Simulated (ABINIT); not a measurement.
# CsSnBr3 (Pm-3m): G0W0 with ABINIT, start to end, part 2 of 3

Aim: the G0W0 gap of CsSnBr3 (Pm-3m) on PBE, step by step.

ABINIT 10.8.3; PBE and many-body steps on it, plane waves. Known limits of the many-body steps: not at the basis limit; screening runs away on this mesh; no spin-orbit coupling; coarse k mesh.

So far. Step 2 (Ground state): The gap is direct, at (0.500, 0.500, 0.500).

**3. Bands along the symmetry lines**

Level of this step: DFT, PBE, plane waves, norm-conserving pseudopotentials (ABINIT).

The cheap functional maps the bands first; the places of the edges decide which points the dearer methods must see.

Contents of run.abi:

```
acell 3*1.0 Angstrom
rprim 
  5.784800000000 0.000000000000 0.000000000000
  0.000000000000 5.784800000000 0.000000000000
  0.000000000000 0.000000000000 5.784800000000
ntypat 3
znucl 55 50 35
natom 5
typat 1 2 3 3 3
xred 
  0.000000000000 0.000000000000 0.000000000000
  0.500000000000 0.500000000000 0.500000000000
  0.500000000000 0.000000000000 0.500000000000
  0.500000000000 0.500000000000 0.000000000000
  0.000000000000 0.500000000000 0.500000000000
pp_dirpath "pseudos"
pseudos "Cs.upf, Sn.upf, Br.upf"
ecut 38
iscf -2
irdden 1
kptopt 0
nkpt 50
kpt 
  0.00000000 0.00000000 0.00000000
  0.00000000 0.06250000 0.00000000
  0.00000000 0.12500000 0.00000000
  0.00000000 0.18750000 0.00000000
  0.00000000 0.25000000 0.00000000
  0.00000000 0.31250000 0.00000000
  0.00000000 0.37500000 0.00000000
  0.00000000 0.43750000 0.00000000
  0.00000000 0.50000000 0.00000000
  0.06250000 0.50000000 0.00000000
  0.12500000 0.50000000 0.00000000
  0.18750000 0.50000000 0.00000000
  0.25000000 0.50000000 0.00000000
  0.31250000 0.50000000 0.00000000
  0.37500000 0.50000000 0.00000000
  0.43750000 0.50000000 0.00000000
  0.50000000 0.50000000 0.00000000
  0.43750000 0.43750000 0.00000000
  0.37500000 0.37500000 0.00000000
  0.31250000 0.31250000 0.00000000
  0.25000000 0.25000000 0.00000000
  0.18750000 0.18750000 0.00000000
  0.12500000 0.12500000 0.00000000
  0.06250000 0.06250000 0.00000000
  0.00000000 0.00000000 0.00000000
  0.06250000 0.06250000 0.06250000
  0.12500000 0.12500000 0.12500000
  0.18750000 0.18750000 0.18750000
  0.25000000 0.25000000 0.25000000
  0.31250000 0.31250000 0.31250000
  0.37500000 0.37500000 0.37500000
  0.43750000 0.43750000 0.43750000
  0.50000000 0.50000000 0.50000000
  0.43750000 0.50000000 0.43750000
  0.37500000 0.50000000 0.37500000
  0.31250000 0.50000000 0.31250000
  0.25000000 0.50000000 0.25000000
  0.18750000 0.50000000 0.18750000
  0.12500000 0.50000000 0.12500000
  0.06250000 0.50000000 0.06250000
  0.00000000 0.50000000 0.00000000
  0.50000000 0.50000000 0.50000000
  0.50000000 0.50000000 0.43750000
  0.50000000 0.50000000 0.37500000
  0.50000000 0.50000000 0.31250000
  0.50000000 0.50000000 0.25000000
  0.50000000 0.50000000 0.18750000
  0.50000000 0.50000000 0.12500000
  0.50000000 0.50000000 0.06250000
  0.50000000 0.50000000 0.00000000
istwfk *1
nband 48
nbdbuf 2
tolwfr 1e-08
nstep 40
prtwf 0
prtvol 0
indata_prefix "in"
outdata_prefix "out"
tmpdata_prefix "tmp"
```

The run is started by

```sh
$ OMP_NUM_THREADS=1 mpirun -n 8 abinit run.abi > log
```

Numbers of over 12 decimals in the logs are rounded to 6 here.

Output:

```text
.Version 10.8.3 of ABINIT. v10.8.2 released Aug 2026.

 Symmetries : space group Pm -3 m (#221); Bravais cP (primitive cubic)
[... echo of the input left out ...]
== DATASET  1 ==================================================================
-   mpi_nproc: 8, omp_nthreads: 1 (-1 if OMP is not activated)

--- !DatasetInfo
iteration_state: {dtset: 1, }
dimensions: {natom: 5, nkpt: 50, mband: 48, nsppol: 1, nspinor: 1, nspden: 1, mpw: 14771, }
cutoff_energies: {ecut:  38.0, pawecutdg:  -1.0, }
electrons: {nelect:   8.20000000E+01, charge:   0.00000000E+00, occopt:   1.00000000E+00, tsmear:   1.00000000E-02, }

 Real(R)+Recip(G) space primitive vectors, cartesian coordinates (Bohr,Bohr^-1):
 R(1)= 10.9316877  0.0000000  0.0000000  G(1)=  0.0914772  0.0000000  0.0000000
 R(2)=  0.0000000 10.9316877  0.0000000  G(2)=  0.0000000  0.0914772  0.0000000
 R(3)=  0.0000000  0.0000000 10.9316877  G(3)=  0.0000000  0.0000000  0.0914772
 Unit cell volume ucvol=  1.3063563E+03 bohr^3
 Angles (23,13,12)=  9.00000000E+01  9.00000000E+01  9.00000000E+01 degrees

 getcut: wavevector=  0.0000  0.0000  0.0000  ngfft=  64  64  64
         ecut(hartree)=     38.000   => boxcut(ratio)=   2.10977

--- Pseudopotential description ------------------------------------------------
- Cs Generated using ONCVPSP code by D. R. Hamann
- 55.00000   9.00000  171031                  znucl, zion, pspdat
12 -101130 3 -1 2414                          pspcod,pspxc,lmax,lloc,mmax
     nproj     2     2     2     2
  pspatm : epsatm=   22.81663564
         --- l  ekb(1:nproj) -->
             0    6.176104    0.756334
             1    6.263084    0.786397
             2    3.737592    0.906929
[...]
pspatm: atomic psp has been read  and splines computed

- Sn Generated using ONCVPSP code by D. R. Hamann
- 50.00000  22.00000  171031                  znucl, zion, pspdat
12 -101130 2 -1 1628                          pspcod,pspxc,lmax,lloc,mmax
     nproj     2     2     2     0
  pspatm : epsatm=   27.31087254
         --- l  ekb(1:nproj) -->
[...]
pspatm: atomic psp has been read  and splines computed

- Br Generated using ONCVPSP code by D. R. Hamann
- 35.00000  17.00000  171031                  znucl, zion, pspdat
12 -101130 2 -1 1098                          pspcod,pspxc,lmax,lloc,mmax
     nproj     2     2     2     0
  pspatm : epsatm=   32.00824270
         --- l  ekb(1:nproj) -->
[...]
pspatm: atomic psp has been read  and splines computed

--------------------------------------------------------------------------------

================================================================================
 prteigrs : about to open file out_EIG
 Non-SCF case, kpt    1 (  0.00000  0.00000  0.00000), residuals and eigenvalues=
  8.67E-09  2.90E-09  4.17E-09  6.94E-09  7.44E-09  4.13E-09  6.08E-09  3.77E-09
[...]
Non-SCF case, kpt   49 (  0.50000  0.50000  0.06250), residuals and eigenvalues=
[...]
Non-SCF case, kpt   50 (  0.50000  0.50000  0.00000), residuals and eigenvalues=
[...]
-6.7367E-03 -5.9132E-03 -5.9132E-03  2.2802E-02  8.4663E-02  1.5585E-01
  1.5585E-01  2.6501E-01  2.7841E-01  2.9442E-01  3.0070E-01  3.1294E-01

--- !ResultsGS
iteration_state: {dtset: 1, }
comment   : Summary of ground state results
lattice_vectors:
- [ 10.9316877,   0.0000000,   0.0000000, ]
- [  0.0000000,  10.9316877,   0.0000000, ]
- [  0.0000000,   0.0000000,  10.9316877, ]
lattice_lengths: [  10.93169,   10.93169,   10.93169, ]
lattice_angles: [ 90.000,  90.000,  90.000, ] # degrees, (23, 13, 12)
lattice_volume:   1.3063563E+03
convergence: {deltae:  0.000E+00, res2:  0.000E+00, residm:  9.998E-09, diffor:  0.000E+00, }
etotal    :  -6.51292342E+02
entropy   :   0.00000000E+00
fermie    :   1.22544441E-01
cartesian_stress_tensor: null
pressure_GPa: null
xred      :
- [  0.0000E+00,   0.0000E+00,   0.0000E+00, Cs]
- [  5.0000E-01,   5.0000E-01,   5.0000E-01, Sn]
- [  5.0000E-01,   0.0000E+00,   5.0000E-01, Br]
- [  5.0000E-01,   5.0000E-01,   0.0000E+00, Br]
- [  0.0000E+00,   5.0000E-01,   5.0000E-01, Br]
cartesian_forces: null
force_length_stats: {min: null, max: null, mean: null, }

 Integrated electronic density in atomic spheres:
 ------------------------------------------------
 Atom  Sphere_radius  Integrated_density
[...]
================================================================================

 ----iterations are completed or convergence reached----

 Mean square residual over all n,k,spin=   60.681E-10; max=  99.984E-10
 reduced coordinates (array xred) for    5 atoms
[...]
0.500000000000      0.500000000000      0.000000000000
       0.000000000000      0.500000000000      0.500000000000

 cartesian coordinates (angstrom) at end:
    1      0.000000     0.000000     0.000000
    2      2.892400     2.892400     2.892400
    3      2.892400     0.000000     2.892400
    4      2.892400     2.892400     0.000000
    5      0.000000     2.892400     2.892400
 length scales=  1.889726125908  1.889726125908  1.889726125908 bohr
              =  1.000000000000  1.000000000000  1.000000000000 angstroms
 prteigrs : about to open file out_EIG
 Eigenvalues (hartree) for nkpt=  50  k points:
 kpt#   1, nband= 48, wtk=  1.00000, kpt=  0.0000  0.0000  0.0000 (reduced coord)
[...]
kpt#   2, nband= 48, wtk=  1.00000, kpt=  0.0000  0.0625  0.0000 (reduced coord)
[...]
kpt#   3, nband= 48, wtk=  1.00000, kpt=  0.0000  0.1250  0.0000 (reduced coord)
[...]
kpt#  49, nband= 48, wtk=  1.00000, kpt=  0.5000  0.5000  0.0625 (reduced coord)
[...]
kpt#  50, nband= 48, wtk=  1.00000, kpt=  0.5000  0.5000  0.0000 (reduced coord)
[...]
-0.07106   -0.03314   -0.00737   -0.00737   -0.00674   -0.00591   -0.00591    0.02280
   0.08466    0.15585    0.15585    0.26501    0.27841    0.29442    0.30070    0.31294

== END DATASET(S) ==============================================================
================================================================================

 -outvars: echo values of variables after computation  --------
            nband          48
             nkpt          50
          spgroup         221
 [... the other variables as echoed above ...]

 Calculation completed.
```

Wall time 4.5 min (8 MPI ranks of Arm Neoverse N1, shared host); peak memory 1.3 GiB.

Numbers from this step:

| Quantity | Value |
| --- | --- |
| gap | 0.3529 eV |
| k of the valence top | 0.5, 0.5, 0.5 |
| k of the conduction bottom | 0.5, 0.5, 0.5 |
| least direct gap | 0.3529 eV |

The gap is 0.353 eV, as in the run before at this level.

Electronic bands along the path, in eV, zero at the top of the highest filled band:

| point | band 38 | band 39 | band 40 | band 41 | band 42 | band 43 | band 44 | band 45 |
| --- | --- | --- | --- | --- | --- | --- | --- | --- |
| Γ | -3.22 | -3.08 | -3.08 | -3.08 | 2.09 | 3.08 | 3.08 | 3.73 |
| halfway | -3.30 | -3.15 | -3.15 | -2.95 | 2.69 | 3.17 | 3.48 | 3.55 |
| X | -3.37 | -3.21 | -3.21 | -2.11 | 1.39 | 3.55 | 4.16 | 4.18 |
| halfway | -3.35 | -3.26 | -2.95 | -1.82 | 1.15 | 2.75 | 4.02 | 4.02 |
| M | -3.50 | -3.50 | -2.71 | -1.03 | 0.91 | 0.91 | 3.88 | 4.24 |
| halfway | -3.26 | -3.22 | -2.97 | -2.73 | 2.80 | 2.90 | 3.30 | 3.83 |
| Γ | -3.22 | -3.08 | -3.08 | -3.08 | 2.09 | 3.08 | 3.08 | 3.73 |
| halfway | -3.00 | -3.00 | -2.98 | -2.58 | 2.53 | 2.53 | 2.80 | 3.59 |
| R | -2.70 | -2.70 | -2.70 | 0.00 | 0.35 | 0.35 | 0.35 | 3.57 |
| halfway | -3.07 | -3.01 | -2.89 | -1.63 | 0.90 | 2.34 | 2.63 | 3.90 |
| X | -3.37 | -3.21 | -3.21 | -2.11 | 1.39 | 3.55 | 4.16 | 4.18 |
| jump to R | -2.70 | -2.70 | -2.70 | 0.00 | 0.35 | 0.35 | 0.35 | 3.57 |
| halfway | -3.00 | -3.00 | -2.71 | -0.85 | 0.64 | 0.64 | 2.32 | 4.03 |
| M | -3.50 | -3.50 | -2.71 | -1.03 | 0.91 | 0.91 | 3.88 | 4.24 |

**4. Empty states on the mesh, 2×2×2 mesh, 443 bands**

The sums over transitions need many empty states on a uniform mesh; this step solves for them.

Contents of run.abi:

```
acell 3*1.0 Angstrom
rprim 
  5.784800000000 0.000000000000 0.000000000000
  0.000000000000 5.784800000000 0.000000000000
  0.000000000000 0.000000000000 5.784800000000
ntypat 3
znucl 55 50 35
natom 5
typat 1 2 3 3 3
xred 
  0.000000000000 0.000000000000 0.000000000000
  0.500000000000 0.500000000000 0.500000000000
  0.500000000000 0.000000000000 0.500000000000
  0.500000000000 0.500000000000 0.000000000000
  0.000000000000 0.500000000000 0.500000000000
pp_dirpath "pseudos"
pseudos "Cs.upf, Sn.upf, Br.upf"
ecut 38
ngkpt 2 2 2
nshiftk 1
shiftk 0 0 0
kptopt 1
chksymbreak 0
iscf -2
irdden 1
istwfk *1
nband 443
nbdbuf 40
tolwfr 1e-09
nstep 60
prtvol 0
indata_prefix "in"
outdata_prefix "out"
tmpdata_prefix "tmp"
```

Output:

```text
.Version 10.8.3 of ABINIT. v10.8.2 released Aug 2026.

 Symmetries : space group Pm -3 m (#221); Bravais cP (primitive cubic)
[... echo of the input left out ...]
== DATASET  1 ==================================================================
-   mpi_nproc: 8, omp_nthreads: 1 (-1 if OMP is not activated)
-    --> not optimal distribution: autoparal keyword recommended in input file <--

--- !DatasetInfo
iteration_state: {dtset: 1, }
dimensions: {natom: 5, nkpt: 4, mband: 443, nsppol: 1, nspinor: 1, nspden: 1, mpw: 14771, }
cutoff_energies: {ecut:  38.0, pawecutdg:  -1.0, }
electrons: {nelect:   8.20000000E+01, charge:   0.00000000E+00, occopt:   1.00000000E+00, tsmear:   1.00000000E-02, }

 Real(R)+Recip(G) space primitive vectors, cartesian coordinates (Bohr,Bohr^-1):
 R(1)= 10.9316877  0.0000000  0.0000000  G(1)=  0.0914772  0.0000000  0.0000000
 R(2)=  0.0000000 10.9316877  0.0000000  G(2)=  0.0000000  0.0914772  0.0000000
 R(3)=  0.0000000  0.0000000 10.9316877  G(3)=  0.0000000  0.0000000  0.0914772
 Unit cell volume ucvol=  1.3063563E+03 bohr^3
 Angles (23,13,12)=  9.00000000E+01  9.00000000E+01  9.00000000E+01 degrees

 getcut: wavevector=  0.0000  0.0000  0.0000  ngfft=  64  64  64
         ecut(hartree)=     38.000   => boxcut(ratio)=   2.10977

--- Pseudopotential description ------------------------------------------------
- Cs Generated using ONCVPSP code by D. R. Hamann
- 55.00000   9.00000  171031                  znucl, zion, pspdat
12 -101130 3 -1 2414                          pspcod,pspxc,lmax,lloc,mmax
     nproj     2     2     2     2
  pspatm : epsatm=   22.81663564
         --- l  ekb(1:nproj) -->
             0    6.176104    0.756334
             1    6.263084    0.786397
             2    3.737592    0.906929
[...]
pspatm: atomic psp has been read  and splines computed

- Sn Generated using ONCVPSP code by D. R. Hamann
- 50.00000  22.00000  171031                  znucl, zion, pspdat
12 -101130 2 -1 1628                          pspcod,pspxc,lmax,lloc,mmax
     nproj     2     2     2     0
  pspatm : epsatm=   27.31087254
         --- l  ekb(1:nproj) -->
[...]
pspatm: atomic psp has been read  and splines computed

- Br Generated using ONCVPSP code by D. R. Hamann
- 35.00000  17.00000  171031                  znucl, zion, pspdat
12 -101130 2 -1 1098                          pspcod,pspxc,lmax,lloc,mmax
     nproj     2     2     2     0
  pspatm : epsatm=   32.00824270
         --- l  ekb(1:nproj) -->
[...]
pspatm: atomic psp has been read  and splines computed

--------------------------------------------------------------------------------

================================================================================
 prteigrs : about to open file out_EIG
 Non-SCF case, kpt    1 (  0.00000  0.00000  0.00000), residuals and eigenvalues=
  2.91E-10  5.83E-10  5.37E-10  8.31E-10  4.53E-10  4.13E-10  5.21E-10  3.16E-10
  3.96E-10  4.00E-10  2.66E-10  2.77E-10  3.43E-10  3.45E-10  3.32E-10  4.33E-10
  3.95E-10  3.79E-10  2.92E-10  7.47E-10  3.03E-10  3.98E-10  3.94E-10  4.17E-10
[...]
-4.6705E+00 -3.0451E+00 -3.0451E+00 -3.0451E+00 -2.1398E+00 -2.1398E+00
 -2.1398E+00 -2.1382E+00 -2.1382E+00 -2.1382E+00 -2.1382E+00 -2.1382E+00
 -2.1382E+00 -2.1338E+00 -2.1338E+00 -2.1338E+00 -2.1338E+00 -2.1338E+00
[...]
3.2043E+00  3.2043E+00  3.2269E+00  3.2270E+00  3.2271E+00  3.2337E+00
  3.2338E+00  3.2343E+00  3.2366E+00  3.2367E+00  3.2402E+00  3.2497E+00
  3.2501E+00  3.2539E+00  3.2583E+00  3.2590E+00  3.2688E+00
 prteigrs : prtvol=0 or 1, do not print more k-points.

--- !ResultsGS
iteration_state: {dtset: 1, }
comment   : Summary of ground state results
lattice_vectors:
- [ 10.9316877,   0.0000000,   0.0000000, ]
- [  0.0000000,  10.9316877,   0.0000000, ]
- [  0.0000000,   0.0000000,  10.9316877, ]
lattice_lengths: [  10.93169,   10.93169,   10.93169, ]
lattice_angles: [ 90.000,  90.000,  90.000, ] # degrees, (23, 13, 12)
lattice_volume:   1.3063563E+03
convergence: {deltae:  0.000E+00, res2:  0.000E+00, residm:  9.977E-10, diffor:  0.000E+00, }
etotal    :  -6.51292342E+02
entropy   :   0.00000000E+00
fermie    :   1.22544441E-01
cartesian_stress_tensor: null
pressure_GPa: null
xred      :
- [  0.0000E+00,   0.0000E+00,   0.0000E+00, Cs]
- [  5.0000E-01,   5.0000E-01,   5.0000E-01, Sn]
- [  5.0000E-01,   0.0000E+00,   5.0000E-01, Br]
- [  5.0000E-01,   5.0000E-01,   0.0000E+00, Br]
- [  0.0000E+00,   5.0000E-01,   5.0000E-01, Br]
cartesian_forces: null
force_length_stats: {min: null, max: null, mean: null, }

 Integrated electronic density in atomic spheres:
 ------------------------------------------------
 Atom  Sphere_radius  Integrated_density
[...]
================================================================================

 ----iterations are completed or convergence reached----

 Mean square residual over all n,k,spin=   46.117E-11; max=  99.769E-11
 reduced coordinates (array xred) for    5 atoms
[...]
0.000000000000      0.500000000000      0.500000000000

 cartesian coordinates (angstrom) at end:
    1      0.000000     0.000000     0.000000
    2      2.892400     2.892400     2.892400
    3      2.892400     0.000000     2.892400
    4      2.892400     2.892400     0.000000
    5      0.000000     2.892400     2.892400
 length scales=  1.889726125908  1.889726125908  1.889726125908 bohr
              =  1.000000000000  1.000000000000  1.000000000000 angstroms
 prteigrs : about to open file out_EIG
 Eigenvalues (hartree) for nkpt=   4  k points:
 kpt#   1, nband=443, wtk=  0.12500, kpt=  0.0000  0.0000  0.0000 (reduced coord)
[...]
3.19113    3.19538    3.20432    3.20434    3.22694    3.22700    3.22714    3.23369
   3.23376    3.23428    3.23662    3.23671    3.24021    3.24972    3.25010    3.25395
   3.25835    3.25899    3.26883
 prteigrs : prtvol=0 or 1, do not print more k-points.

== END DATASET(S) ==============================================================
================================================================================

 -outvars: echo values of variables after computation  --------
            nband         443
             nkpt           4
          spgroup         221
 [... the other variables as echoed above ...]

 Calculation completed.
```

Run time: 26 min. Hardware: 8 MPI ranks; peak memory 1.3 GiB.

Numbers from this step:

- gap: 0.3529 eV
- k of the valence top: 0.5, 0.5, 0.5
- k of the conduction bottom: 0.5, 0.5, 0.5
- least direct gap: 0.3529 eV
- k points computed: 4
- lowest point of the top converged band, above the valence top: 80.7569 eV

On this mesh the gap is 0.353 eV.

**5. Screening, 2×2×2 mesh, 403 bands, screening to 130.6 eV**

The RPA dielectric matrix is built and inverted for each q.

This step: RPA screening on PBE, plane waves, norm-conserving pseudopotentials.

Edit run.abi of step 4 so:

```diff
@@ -23,10 +23,11 @@
 chksymbreak 0
-iscf -2
-irdden 1
 istwfk *1
-nband 443
-nbdbuf 40
-tolwfr 1e-09
-nstep 60
-prtvol 0
+occopt 1
+irdwfk 1
+optdriver 3
+nband 403
+ecuteps 4.8
+inclvkb 2
+awtr 1
+symchi 1
 indata_prefix "in"
```

Output:

```text
.Version 10.8.3 of ABINIT. v10.8.2 released Aug 2026.

 Symmetries : space group Pm -3 m (#221); Bravais cP (primitive cubic)
[... echo of the input left out ...]
== DATASET  1 ==================================================================
-   mpi_nproc: 8, omp_nthreads: 1 (-1 if OMP is not activated)

--- !DatasetInfo
iteration_state: {dtset: 1, }
dimensions: {natom: 5, nkpt: 4, mband: 403, nsppol: 1, nspinor: 1, nspden: 1, mpw: 14771, }
cutoff_energies: {ecut:  38.0, pawecutdg:  -1.0, }
electrons: {nelect:   8.20000000E+01, charge:   0.00000000E+00, occopt:   1.00000000E+00, tsmear:   1.00000000E-02, }

 SCREENING: Calculation of the susceptibility and dielectric matrices

 Based on a program developped by R.W. Godby, V. Olevano, G. Onida, and L. Reining.
 Incorporated in ABINIT by V. Olevano, G.-M. Rignanese, and M. Torrent.
.Using double precision arithmetic ; gwpc =  8

[... cell and pseudopotentials left out ...]
--------------------------------------------------------------------------------

 ==== K-mesh for the wavefunctions ====
 Number of points in the irreducible wedge :     4
[... list of points left out ...]
 Together with 48 symmetry operations and time-reversal symmetry
 yields     8 points in the full Brillouin Zone.

 ==== Q-mesh for the screening function ====
 Number of points in the irreducible wedge :     4
[... list of points left out ...]
 Together with 48 symmetry operations and time-reversal symmetry
 yields     8 points in the full Brillouin Zone.

 setmesh: FFT mesh size selected  =    45x   45x   45
          total number of points  =        91125

 vcoul_init : cutoff-mode = AUXILIARY_FUNCTION
 q-points for optical limit:   1
     1)      0.000010    0.000020    0.000030

- screening: taking advantage of time-reversal symmetry
- Maximum band index for partially occupied states nbvw = 41
- Remaining bands to be divided among processors   nbcw = 362
- Number of bands treated by each node ~45

 Number of electrons calculated from density =   82.0000; Expected =   82.0000
 average of density, n =  0.062770
 r_s =    1.5609
 omega_plasma =   24.1675 [eV]

 calculating chi0 at frequencies [eV] :
  1    0.000000E+00    0.000000E+00
  2    0.000000E+00    2.416750E+01

--------------------------------------------------------------------------------
  q-point number  1        q = ( 0.000000, 0.000000, 0.000000) [r.l.u.]
--------------------------------------------------------------------------------
[... chi0 elements left out ...]
 For q-point:  0.000010 0.000020 0.000030
  dielectric constant = 299.5202
  dielectric constant without local fields = 396.3088

  Average fulfillment of the sum rule on Im[epsilon] for q-point    1 :     67.72  [%]
[... wings left out ...]
  q-point number  2        q = ( 0.500000, 0.000000, 0.000000) [r.l.u.]
--------------------------------------------------------------------------------
[... chi0 elements left out ...]
  Average fulfillment of the sum rule on Im[epsilon] for q-point    2 :     71.66  [%]

 [... 2 further q-points ...]
```

It took 8.8 min on 8 MPI ranks; peak memory 6.6 GiB; 70 min of CPU time.

Numbers from this step:

```yaml
eps_infinity_with_local_fields_on_this_mesh_along_the_program_s_q_direction: 299.5
the_same_without_local_fields: 396.3
plasma_frequency: 24.17 eV
plane_waves_in_the_screening_matrix: 691
```

Local fields lower ε∞ by 24 %. The value itself is an artefact of the mesh, where one narrow direct gap carries too much weight.

(Part 2 of 3 ends here.)

[Paths, hosts, dates, memory and timing lines, banners, echoed tables and standing remarks are left out of the program output.]

[Logs are printed without paths, hosts, clocks, repeated set-up lines and the standing remarks that a program may print on its own settings, such as how far it seeks lower states.]

[Runs of the session that timed out or met a known fault of the program may be left out.]

[Hosts, paths, dates, database ids (printed as entryN), source tags and the programs' standing remarks are cut or masked in the printed files.]

[G0W0 gaps are taken among the corrected bands and points alone; a level outside them can change the order at an edge.]

[Where the unnamed code stands beside ABINIT at settings called matched, ABINIT's density can come from a denser mesh and the files from another edition; pairs whose starting gaps differed by over 0.03 eV were left out, so agreement reads better than it is.]
